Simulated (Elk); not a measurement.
## Collinear magnetic orders of ZnFe3C with Elk

A self-consistent run ends on one state, which hangs on the start. Several orders of ZnFe3C are started in Elk and their energies compared.

Method: PBE; all-electron APW+lo, Dirac cores, scalar-relativistic bands, in Elk 11.2.3 (patched build).

Most raw output is cut from this account.

## Step 1: Starting point

Symmetry: Pm-3m, No. 221, cubic system. Conventional cell: a = 3.773 Å, b = 3.773 Å, c = 3.773 Å, α = 90.00°, β = 90.00°, γ = 90.00°. Nearest to Zn lie 12 Fe at 2.67 Å. Nearest to Fe lie 2 C at 1.89 Å and 4 Zn at 2.67 Å and 8 Fe at 2.67 Å. C has 6 Fe at 1.89 Å nearest. Farther neighbours are not listed.

The cell comes from a database of computed structures and need not be the stable phase.

## Step 2: Order 1, typed as ferro +++

The parallel start comes first: it fits the smallest cell, keeps the most symmetry and shows whether parallel moments form.

The last three numbers of an atom's line are a seed field in its sphere. It points against the wanted moment and shrinks by the factor reducebf each loop.

Input file elk.in:

```
tasks
  0

xctype
  20

rgkmax
  7.0

nempty
  14

swidth
  0.005

reducebf
  0.5

epsengy
  1e-05

maxscl
  100

lmaxi
  2

spinpol
  .true.

sppath
  './'

avec
  7.12972879834 0.00000000000 0.00000000000
  0.00000000000 7.12972879834 0.00000000000
  0.00000000000 0.00000000000 7.12972879834

atoms
  3
  'Zn.in'
  1
  0.0000000000 0.0000000000 0.0000000000   0.000000 0.000000 0.000000
  'Fe.in'
  3
  0.5000000000 0.0000000000 0.5000000000   0.000000 0.000000 -0.140000
  0.0000000000 0.5000000000 0.5000000000   0.000000 0.000000 -0.140000
  0.5000000000 0.5000000000 0.0000000000   0.000000 0.000000 -0.140000
  'C.in'
  1
  0.5000000000 0.5000000000 0.5000000000   0.000000 0.000000 0.000000

ngridk
  6 6 6
```

The run is started by

```
OMP_NUM_THREADS=2 elk
```

Wall time 4.5 min (2 threads of Arm Neoverse V1, shared host); peak memory 0.24 GiB.

Spin moment in the muffin-tin sphere by atom:

```
atom  spin moment in the muffin-tin sphere (μB)
 Zn1                                      -0.07
 Fe2                                       1.46
 Fe3                                       1.46
 Fe4                                       1.46
  C5                                      -0.11
```

This step gave:

```yaml
density_of_states_at_the_fermi_level: 3.994 states/eV/cell
moment_between_the_spheres: -0.04625 μB
magnetization: 4.158 μB
final_state: ferromagnetic
```

After 21 cycles the largest moment stands at 1.46 μB.

## Step 3: Order 2, typed as ferri ++-

Another pattern of signs weighs the neighbour shells otherwise.

Edit elk.in of step 2 so:

```diff
@@ -47,3 +47,3 @@
   0.0000000000 0.5000000000 0.5000000000   0.000000 0.000000 -0.140000
-  0.5000000000 0.5000000000 0.0000000000   0.000000 0.000000 -0.140000
+  0.5000000000 0.5000000000 0.0000000000   0.000000 0.000000 0.140000
   'C.in'
```

The run is started by

```
OMP_NUM_THREADS=2 elk
```

Run time: 18 min. Hardware: 2 threads; peak memory 0.27 GiB.

Spin moment in the muffin-tin sphere by atom:

```
atom  spin moment in the muffin-tin sphere (μB)
 Zn1                                      -0.07
 Fe2                                       1.46
 Fe3                                       1.46
 Fe4                                       1.46
  C5                                      -0.11
```

Numbers from this step:

```yaml
density_of_states_at_the_fermi_level: 3.994 states/eV/cell
moment_between_the_spheres: -0.04625 μB
magnetization: 4.158 μB
final_state: ferromagnetic
```

On 1 Fe atom the moment turned against its typed sign.

It lies level with the first start, and its largest moment is 1.46 μB against 1.46 μB.

## Step 4: Start 3: no spin polarisation

A run without seeds gives the energy of the state without moments.

Input file elk.in:

```
tasks
  0

xctype
  20

rgkmax
  7.0

nempty
  14

swidth
  0.005

epsengy
  1e-05

maxscl
  100

lmaxi
  2

sppath
  './'

avec
  7.12972879834 0.00000000000 0.00000000000
  0.00000000000 7.12972879834 0.00000000000
  0.00000000000 0.00000000000 7.12972879834

atoms
  3
  'Zn.in'
  1
  0.0000000000 0.0000000000 0.0000000000   0.000000 0.000000 0.000000
  'Fe.in'
  3
  0.5000000000 0.0000000000 0.5000000000   0.000000 0.000000 0.000000
  0.0000000000 0.5000000000 0.5000000000   0.000000 0.000000 0.000000
  0.5000000000 0.5000000000 0.0000000000   0.000000 0.000000 0.000000
  'C.in'
  1
  0.5000000000 0.5000000000 0.5000000000   0.000000 0.000000 0.000000

ngridk
  6 6 6
```

The run is started by

```
OMP_NUM_THREADS=2 elk
```

The job ended after 30 s (2 threads; peak memory 0.11 GiB).

This step gave:

| Property | Result |
| --- | --- |
| density of states at the Fermi level | 8.245 states/eV/cell |
| final state | non-magnetic (no spin polarisation) |

It lies 136 meV a seeded atom over the first start.

## Step 5: Ranking

These are free energies at a smearing of 0.136 eV, so its entropy term is in the differences. They are divided by the number of seeded atoms, so that cells of unlike size compare.

Orders:

```
               start    final state  typed order kept  energy over the lowest (meV a seeded atom)  largest sphere moment (μB)  net moment (μB a primitive cell)  DOS at the Fermi level (states/eV a primitive cell)  mesh matched  CPU time (s)
           ferro +++  ferromagnetic               yes                                           0                       1.462                             4.158                                                3.994           yes           537
           ferri ++-  ferromagnetic                no                                     0.08648                       1.462                             4.158                                                3.994           yes          2184
no spin polarisation   non-magnetic                 -                                       135.8                           0                                 0                                                8.245           yes         57.75
```

## Step 6: What came out

```json
{
  "lowest state found": "ferromagnetic (typed ferro +++)",
  "largest site moment": "1.46 μB",
  "next state": "non-magnetic, 136 meV a seeded atom higher",
  "energy gained by spin polarisation": "136 meV a seeded atom"
}
```

**Reading.** The lowest state found is ferromagnetic, reached from the start ferro +++, with moments up to 1.46 μB. All starts that keep moments end in one and the same state, so no two orders were compared. 1 start left the typed pattern (a sign turned or a seeded moment died), so such an energy belongs to the state reached, not the one typed. Only 3 starts are shown; other collinear patterns, canted and longer-period orders are not. A linearisation energy was not found in some loops, which can move the energies.

[Logs and program files are shortened in this print: banners, set-up blocks, solver, clock and traceback lines can be left out without a mark of their own.]

[Logs are printed without paths, hosts, clocks, repeated set-up lines and the standing remarks that a program may print on its own settings, such as how far it seeks lower states.]

[Hosts, paths, dates, database ids (printed as entryN), source tags and the programs' standing remarks are cut or masked in the printed files.]

[Where a cell is said to come from a database of computed structures, the database is the Materials Project.]
